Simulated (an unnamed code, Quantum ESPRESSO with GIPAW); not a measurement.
**7Li and 13C NMR of LiCSN, calculated**

Aim: the magnetic shielding tensor of every site in LiCSN and the field gradients at its nuclei.

Main program and level: Quantum ESPRESSO with GIPAW 8.0dev (patched build); DFT, PBEsol, plane-wave PAW (pslibrary 1.0.0 recipes), scalar-relativistic, GIPAW; a patched development version of the program.

### Step 1. The structure

It takes space group Pnma (No. 62, orthorhombic). Conventional cell: a = 12.343 Å, b = 3.859 Å, c = 5.345 Å, α = 90.00°, β = 90.00°, γ = 90.00°. Nearest to S lie 1 C at 1.62 Å. Nearest to N lie 1 C at 1.19 Å and 3 Li at 2.04 to 2.34 Å. Nearest to C lie 1 N at 1.19 Å and 1 S at 1.62 Å. Li has 3 N at 2.04 to 2.34 Å nearest. Farther neighbours and most contacts between anions are not listed.

The cell is a computed entry of the Materials Project; it need not be the form that is stable at ambient conditions.

This structure had its atoms relaxed beforehand (DFT, PBEsol, plane-wave PAW (pslibrary 1.0.0 recipes), Quantum ESPRESSO with GIPAW), starting from the database entry, since shieldings follow bond lengths closely.

### Step 2. Self-consistent run

The shielding is a linear response of the occupied states, which this run provides. It is converged far beyond what an energy needs, since the response uses the wavefunctions themselves. No empty states are asked for: the response is solved without them. The mesh has a spacing of 0.33 Å⁻¹ at most. The PAW files were made with ld1.x from the pslibrary 1.0.0 recipes, with GIPAW reconstruction switched on.

scf.in

```
&control
  calculation = 'scf'
  prefix = 'x'
  outdir = './tmp/'
  pseudo_dir = './'
/
&system
  ibrav = 0
  nat = 16
  ntyp = 4
  ecutwfc = 55
  ecutrho = 340
  nbnd = 36
/
&electrons
  conv_thr = 1.0d-10
  mixing_beta = 0.7
  electron_maxstep = 100
/
ATOMIC_SPECIES
  S 32.060 S.pbesol-n-kjpaw_psl.1.0.0-gipaw.UPF
  N 14.007 N.pbesol-n-kjpaw_psl.1.0.0-gipaw.UPF
  C 12.011 C.pbesol-n-kjpaw_psl.1.0.0-gipaw.UPF
  Li 6.940 Li.pbesol-sl-kjpaw_psl.1.0.0-gipaw.UPF
CELL_PARAMETERS angstrom
  12.34309100 0.00000000 0.00000000
  0.00000000 3.85878300 0.00000000
  0.00000000 0.00000000 5.34539600
ATOMIC_POSITIONS crystal
  S 0.81437185 0.75000000 0.13151761
  S 0.31437185 0.75000000 0.36848239
  S 0.18562815 0.25000000 0.86848239
  S 0.68562815 0.25000000 0.63151761
  N 0.93993158 0.75000000 0.69135160
  N 0.43993158 0.75000000 0.80864840
  N 0.06006842 0.25000000 0.30864840
  N 0.56006842 0.25000000 0.19135160
  C 0.88740980 0.75000000 0.87878441
  C 0.38740980 0.75000000 0.62121559
  C 0.11259020 0.25000000 0.12121559
  C 0.61259020 0.25000000 0.37878441
  Li 0.59256224 0.75000000 0.95536911
  Li 0.09256224 0.75000000 0.54463089
  Li 0.40743776 0.25000000 0.04463089
  Li 0.90743776 0.25000000 0.45536911
K_POINTS automatic
  2 5 4 1 1 1
```

Run with:

```
$ mpirun -np 4 pw.x -nk 4 -in scf.in > scf.out
```

Log:

```text
[...]
as large as its charge; the limit is 4.5
     Functions over the limit replaced by smooth ones with the moment of the charge, as mend_augmentation asks: 2
     This moves results (see INPUT_PW). Waves and levels in the save fit builds from 8.0dev_s219 on
     using ibrav=0 with symmetry is DISCOURAGED, use correct ibrav instead

     bravais-lattice index     =            0
     lattice parameter (alat)  =      23.3251  a.u.
     unit-cell volume          =    1718.1092 (a.u.)^3
     number of atoms/cell      =           16
     number of atomic types    =            4
     number of electrons       =        72.00
     number of Kohn-Sham states=           36
     kinetic-energy cutoff     =      55.0000  Ry
     charge density cutoff     =     340.0000  Ry
     scf convergence threshold =      1.0E-10
     mixing beta               =       0.7000
     number of iterations used =            8  plain     mixing
     Exchange-correlation= SLA-PW-PSX-PSC
                           (   1   4  10   8   0   0   0)
[...]
S                 6.00    32.06000     S ( 1.00)
     N                 5.00    14.00700     N ( 1.00)
     C                 4.00    12.01100     C ( 1.00)
     Li                3.00     6.94000     Li( 1.00)

      8 Sym. Ops., with inversion, found ( 6 have fractional translation)
[...]
number of k points=     6
[...]
Dense  grid:   181965 G-vectors     FFT dimensions: ( 144,  48,  60)

     Smooth grid:    94707 G-vectors     FFT dimensions: ( 120,  36,  48)

     Check: negative core charge=   -0.000006

     Initial potential from superposition of free atoms

     starting charge      71.9805, renormalised to      72.0000
     Starting wfcs are   68 randomized atomic wfcs

     Self-consistent Calculation

     iteration #  1     ecut=    55.00 Ry     beta= 0.70
     Davidson diagonalization with overlap
     ethr =  1.00E-02,  avg # of iterations =  2.0

     total energy              =    -502.34163909 Ry
     estimated scf accuracy    <       2.61310328 Ry

     iteration #  2     ecut=    55.00 Ry     beta= 0.70
     Davidson diagonalization with overlap
     ethr =  3.63E-03,  avg # of iterations =  5.5

     total energy              =    -502.17637532 Ry
     estimated scf accuracy    <       8.86536645 Ry

     iteration #  3     ecut=    55.00 Ry     beta= 0.70
     Davidson diagonalization with overlap
     ethr =  3.63E-03,  avg # of iterations =  3.0

     total energy              =    -503.60722030 Ry
     estimated scf accuracy    <       0.15268540 Ry

[...]
total energy              =    -503.71619994 Ry
[...]
iteration # 18     ecut=    55.00 Ry     beta= 0.70
     Davidson diagonalization with overlap
     ethr =  5.65E-13,  avg # of iterations =  1.5

     total energy              =    -503.71619994 Ry
     estimated scf accuracy    <          1.7E-10 Ry

     iteration # 19     ecut=    55.00 Ry     beta= 0.70
     Davidson diagonalization with overlap
     ethr =  2.40E-13,  avg # of iterations =  4.0

     End of self-consistent calculation
     [one-electron energies left out]

!    total energy              =    -503.71619994 Ry
     total all-electron energy =     -3988.644312 Ry
     estimated scf accuracy    <          1.0E-11 Ry

     The total energy is the sum of the following terms:
     one-electron contribution =    -103.80293727 Ry
     hartree contribution      =      73.94412025 Ry
     xc contribution           =     -74.53240819 Ry
     ewald contribution        =    -166.09374820 Ry
     one-center paw contrib.   =    -233.23122652 Ry

     convergence has been achieved in  19 iterations
[...]
JOB DONE.
```

It took 2.2 min on 4 MPI ranks of Arm Neoverse N1, shared host; peak memory 1.4 GiB; 8.8 min of CPU time.

It converged in 19 cycles to an estimated accuracy of 1e-11 Ry, on 6 irreducible k-points.

### Step 3. GIPAW: job nmr

The job finds the current that a weak uniform field induces (applied as a long wave, q_gipaw) and the field that this current makes at each nucleus. On atoms with p or d valence electrons much of the paramagnetic part arises close to the nucleus, where the PAW partial waves rebuild the true states. pawproj makes the reconstruction use the PAW data sets' own projectors.

nmr.in

```
&inputgipaw
  job = 'nmr'
  prefix = 'x'
  tmp_dir = './tmp/'
  restart_mode = 'from_scratch'
  verbosity = 'low'
  q_gipaw = 0.01
  spline_ps = .true.
  conv_threshold = 1.0d-11
  use_nmr_macroscopic_shape = .false.
  pawproj(1) = .true.
  pawproj(2) = .true.
  pawproj(3) = .true.
  pawproj(4) = .true.
/
```

Run with:

```
$ mpirun -np 4 gipaw.x -in nmr.in > nmr.out
```

Log:

```text
[banner, memory and clock lines left out]
[a note of our patched build left out]

     Parallelizing q-star over 1 images

     IMPORTANT: XC functional enforced from input :
     Exchange-correlation= PBESOL
                           (   1   4  10   8   0   0   0)
     Any further DFT definition will be discarded
     Please, verify this is what you really want

     In N.pbesol-n-kjpaw_psl.1.0.0-gipaw.UPF the largest augmentation function (projectors 1 and 4, L = 1) is 9.4 times
     as large as its charge; the limit is 4.5
     Functions over the limit replaced by smooth ones with the moment of the charge, as in the saved run: 2

     Check: negative core charge=   -0.000006
[...]
alpha_pv=     87.7673 eV

     spline_ps is .false., expect some extrapolation errors

     q-space interpolation up to    66.00 Rydberg

     GIPAW job: nmr
     NMR macroscopic correction: no
[...]
Computing the magnetic susceptibility     isolve=0    ethr=  0.1000E-10
     Starting from scratch
     k-point #    1 of     6      pool #  1    cpu time:       3.4
[...]
End of magnetic susceptibility calculation

     f-sum rule (1st term):
           -68.5961          0.0000          0.0000
             0.0000        -68.5138          0.0000
             0.0000          0.0000        -68.5743

     f-sum rule (2nd term):
            -0.9001          0.0000          0.0000
             0.0000         -0.9535          0.0000
             0.0000          0.0000         -0.9061

     f-sum rule (should be   -69.4953):
           -69.4962          0.0000          0.0000
             0.0000        -69.4673          0.0000
             0.0000          0.0000        -69.4803

[... susceptibilities left out ...]
     Contributions to the NMR chemical shifts: -------------------------------

     Macroscopic shape contribution in ppm:                    0.00
             0.0000          0.0000          0.0000
             0.0000          0.0000          0.0000
             0.0000          0.0000          0.0000

     Core contribution in ppm:

     Atom  1  S   pos: (  0.814372  0.234470  0.056956)  core sigma:         978.84
     Atom  2  S   pos: (  0.314372  0.234470  0.159578)  core sigma:         978.84
     Atom  3  S   pos: (  0.185628  0.078157  0.376112)  core sigma:         978.84
     Atom  4  S   pos: (  0.685628  0.078157  0.273490)  core sigma:         978.84
     Atom  5  N   pos: (  0.939932  0.234470  0.299402)  core sigma:         235.22
     Atom  6  N   pos: (  0.439932  0.234470  0.350200)  core sigma:         235.22
     Atom  7  N   pos: (  0.060068  0.078157  0.133666)  core sigma:         235.22
     Atom  8  N   pos: (  0.560068  0.078157  0.082868)  core sigma:         235.22
     Atom  9  C   pos: (  0.887410  0.234470  0.380573)  core sigma:         199.99
     Atom 10  C   pos: (  0.387410  0.234470  0.269029)  core sigma:         199.99
     Atom 11  C   pos: (  0.112590  0.078157  0.052495)  core sigma:         199.99
     Atom 12  C   pos: (  0.612590  0.078157  0.164039)  core sigma:         199.99
     Atom 13  Li  pos: (  0.592562  0.234470  0.413740)  core sigma:           0.00
     Atom 14  Li  pos: (  0.092562  0.234470  0.235862)  core sigma:           0.00
     Atom 15  Li  pos: (  0.407438  0.078157  0.019328)  core sigma:           0.00
     Atom 16  Li  pos: (  0.907438  0.078157  0.197206)  core sigma:           0.00

     Bare contribution in ppm:

     Atom  1  S   pos: (  0.814372  0.234470  0.056956)  bare sigma:          39.77
[...]
Atom  2  S   pos: (  0.314372  0.234470  0.159578)  bare sigma:          39.77
[...]
Atom  3  S   pos: (  0.185628  0.078157  0.376112)  bare sigma:          39.77
[...]
Atom  4  S   pos: (  0.685628  0.078157  0.273490)  bare sigma:          39.77
[...]
Atom  5  N   pos: (  0.939932  0.234470  0.299402)  bare sigma:         -28.39
[...]
Atom  6  N   pos: (  0.439932  0.234470  0.350200)  bare sigma:         -28.39
[...]
Atom  7  N   pos: (  0.060068  0.078157  0.133666)  bare sigma:         -28.39
[...]
Atom  8  N   pos: (  0.560068  0.078157  0.082868)  bare sigma:         -28.39
[...]
Atom  9  C   pos: (  0.887410  0.234470  0.380573)  bare sigma:         -66.97
[...]
Atom 10  C   pos: (  0.387410  0.234470  0.269029)  bare sigma:         -66.97
[...]
Atom 11  C   pos: (  0.112590  0.078157  0.052495)  bare sigma:         -66.97
[...]
Atom 12  C   pos: (  0.612590  0.078157  0.164039)  bare sigma:         -66.97
[...]
Atom 13  Li  pos: (  0.592562  0.234470  0.413740)  bare sigma:          13.82
[...]
Atom 14  Li  pos: (  0.092562  0.234470  0.235862)  bare sigma:          13.82
[...]
Atom 15  Li  pos: (  0.407438  0.078157  0.019328)  bare sigma:          13.82
[...]
Atom 16  Li  pos: (  0.907438  0.078157  0.197206)  bare sigma:          13.82
[...]
Diamagnetic contribution in ppm:

     Atom  1  S   pos: (  0.814372  0.234470  0.056956)  dia sigma:          -5.44
[...]
Atom  1  S   pos: (  0.814372  0.234470  0.056956)  para_oo sigma:          -4.57
[...]
Atom  2  S   pos: (  0.314372  0.234470  0.159578)  para_oo sigma:          -4.57
[...]
Atom  3  S   pos: (  0.185628  0.078157  0.376112)  para_oo sigma:          -4.57
[...]
Atom  4  S   pos: (  0.685628  0.078157  0.273490)  para_oo sigma:          -4.57
[...]
Atom  5  N   pos: (  0.939932  0.234470  0.299402)  para_oo sigma:          -1.87
[...]
Atom  6  N   pos: (  0.439932  0.234470  0.350200)  para_oo sigma:          -1.87
[...]
Atom  7  N   pos: (  0.060068  0.078157  0.133666)  para_oo sigma:          -1.87
[...]
Atom  8  N   pos: (  0.560068  0.078157  0.082868)  para_oo sigma:          -1.87
[...]
Atom  9  C   pos: (  0.887410  0.234470  0.380573)  para_oo sigma:          -1.23
[...]
Atom 10  C   pos: (  0.387410  0.234470  0.269029)  para_oo sigma:          -1.23
[...]
Atom 11  C   pos: (  0.112590  0.078157  0.052495)  para_oo sigma:          -1.23
[...]
Atom 12  C   pos: (  0.612590  0.078157  0.164039)  para_oo sigma:          -1.23
[...]
Atom 13  Li  pos: (  0.592562  0.234470  0.413740)  para_oo sigma:          -0.00
[...]
Atom 14  Li  pos: (  0.092562  0.234470  0.235862)  para_oo sigma:          -0.00
[...]
Atom 15  Li  pos: (  0.407438  0.078157  0.019328)  para_oo sigma:          -0.00
[...]
Atom 16  Li  pos: (  0.907438  0.078157  0.197206)  para_oo sigma:          -0.00
[...]
Paramagnetic US L_R Q_R contribution in ppm:

     Atom  1  S   pos: (  0.814372  0.234470  0.056956)  para_lq sigma:         113.91
[...]
Atom  2  S   pos: (  0.314372  0.234470  0.159578)  para_lq sigma:         113.91
[...]
Atom  3  S   pos: (  0.185628  0.078157  0.376112)  para_lq sigma:         113.91
[...]
Atom  4  S   pos: (  0.685628  0.078157  0.273490)  para_lq sigma:         113.91
[...]
Atom  5  N   pos: (  0.939932  0.234470  0.299402)  para_lq sigma:         -53.55
[...]
Atom  6  N   pos: (  0.439932  0.234470  0.350200)  para_lq sigma:         -53.55
[...]
Atom  7  N   pos: (  0.060068  0.078157  0.133666)  para_lq sigma:         -53.55
[...]
Atom  8  N   pos: (  0.560068  0.078157  0.082868)  para_lq sigma:         -53.55
[...]
Atom  9  C   pos: (  0.887410  0.234470  0.380573)  para_lq sigma:         -24.52
[...]
Atom 10  C   pos: (  0.387410  0.234470  0.269029)  para_lq sigma:         -24.52
[...]
Atom 11  C   pos: (  0.112590  0.078157  0.052495)  para_lq sigma:         -24.52
[...]
Atom 12  C   pos: (  0.612590  0.078157  0.164039)  para_lq sigma:         -24.52
[...]
Atom 13  Li  pos: (  0.592562  0.234470  0.413740)  para_lq sigma:          -0.09
[...]
Atom 14  Li  pos: (  0.092562  0.234470  0.235862)  para_lq sigma:          -0.09
[...]
Atom 15  Li  pos: (  0.407438  0.078157  0.019328)  para_lq sigma:          -0.09
[...]
Atom 16  Li  pos: (  0.907438  0.078157  0.197206)  para_lq sigma:          -0.09
[...]
Total NMR chemical shifts in ppm: ---------------------------------------
     (adopting the Simpson convention for anisotropy and asymmetry)-----------

     Atom  1  S   pos: (  0.814372  0.234470  0.056956)  Total sigma:         649.30
           637.1095          0.0000       -157.1717
             0.0000        528.0392          0.0000
          -163.2737          0.0000        782.7514

     S       1    anisotropy:    354.94    eta:    0.0249
[...]
Atom  2  S   pos: (  0.314372  0.234470  0.159578)  Total sigma:         649.30
[... its tensor is left out ...]
     Atom  3  S   pos: (  0.185628  0.078157  0.376112)  Total sigma:         649.30
[... its tensor is left out ...]
     Atom  4  S   pos: (  0.685628  0.078157  0.273490)  Total sigma:         649.30
[... its tensor is left out ...]
     Atom  5  N   pos: (  0.939932  0.234470  0.299402)  Total sigma:          28.87
            28.4078         -0.0000       -178.6018
             0.0000       -119.6444         -0.0000
          -177.0279         -0.0000        177.8327

     N       5    anisotropy:    400.69    eta:    0.1119
[...]
Atom  6  N   pos: (  0.439932  0.234470  0.350200)  Total sigma:          28.87
[... its tensor is left out ...]
     Atom  7  N   pos: (  0.060068  0.078157  0.133666)  Total sigma:          28.87
[... its tensor is left out ...]
     Atom  8  N   pos: (  0.560068  0.078157  0.082868)  Total sigma:          28.87
[... its tensor is left out ...]
     Atom  9  C   pos: (  0.887410  0.234470  0.380573)  Total sigma:          14.02
             3.1753         -0.0000       -167.8321
             0.0000       -104.0383         -0.0000
          -166.8032          0.0000        142.9251

     C       9    anisotropy:    360.53    eta:    0.0176
[...]
Atom 10  C   pos: (  0.387410  0.234470  0.269029)  Total sigma:          14.02
[... its tensor is left out ...]
     Atom 11  C   pos: (  0.112590  0.078157  0.052495)  Total sigma:          14.02
[... its tensor is left out ...]
     Atom 12  C   pos: (  0.612590  0.078157  0.164039)  Total sigma:          14.02
[... its tensor is left out ...]
     Atom 13  Li  pos: (  0.592562  0.234470  0.413740)  Total sigma:          83.19
            85.4220         -0.0000          0.3552
             0.0000         83.5472          0.0000
            -0.6289          0.0000         80.5996

     Li     13    anisotropy:     -3.89    eta:    0.7243
[...]
Atom 14  Li  pos: (  0.092562  0.234470  0.235862)  Total sigma:          83.19
[... its tensor is left out ...]
     Atom 15  Li  pos: (  0.407438  0.078157  0.019328)  Total sigma:          83.19
[... its tensor is left out ...]
     Atom 16  Li  pos: (  0.907438  0.078157  0.197206)  Total sigma:          83.19
[... its tensor is left out ...]
```

Run time: 16 min. Hardware: 4 MPI ranks; peak memory 0.83 GiB; 65 min of CPU time.

The f-sum rule is met to 0.028 of 69.5 (0.04 %). Converged shieldings require that this miss be small, but a small miss does not prove them. This build smooths some augmentation functions of the files as it reads them, which, it says, moves results; by how much was not measured here.

From the symmetric part of each tensor, with principal values σ11 ≤ σ22 ≤ σ33: σ_iso is their mean, the span is σ33 − σ11 and the skew 3(σ_iso − σ22)/span. (gipaw.x prints an anisotropy in another convention.)

| site | atom no. | atoms in cell | σ_iso (ppm) | span (ppm) | skew |
| --- | --- | --- | --- | --- | --- |
| S | 1 | 4 | 649.3 | 357.9 | 0.97 |
| N | 5 | 4 | 28.9 | 415.6 | 0.86 |
| C | 9 | 4 | 14.0 | 362.6 | 0.98 |
| Li | 13 | 4 | 83.19 | 4.83 | -0.22 |

The macroscopic shape term is switched off. For a spherical sample the valence susceptibility of this run would add about 8 ppm to every site, a rough estimate, since the susceptibility converges slowly and lacks part of the PAW terms. Differences within the crystal don't depend on it, but shieldings of different compounds can't be compared to better than a few ppm without it.

In this run the largest span is that of N (site symmetry m), with principal values -119.6, -89.8 and 296.0 ppm. On S the most shielded direction lies along its short bond to C: a field along the bond can't mix the bonding orbital with those across it, so the paramagnetic term is smallest there. On N the most shielded direction lies along its short bond to C: a field along the bond can't mix the bonding orbital with those across it, so the paramagnetic term is smallest there.

(Continued in part 2 of 2.)

[Banner, clock, file and message-heading lines were taken out of the pw.x and gipaw.x logs.]

[Logs are printed without paths, hosts, clocks, repeated set-up lines and the standing remarks that a program may print on its own settings, such as how far it seeks lower states.]

[Hosts, paths, dates, database ids (printed as entryN), source tags and the programs' standing remarks are cut or masked in the printed files.]

[Where no reference line passes its bar on scatter, no shift is given, so a measured shift of this compound may stand uncompared.]
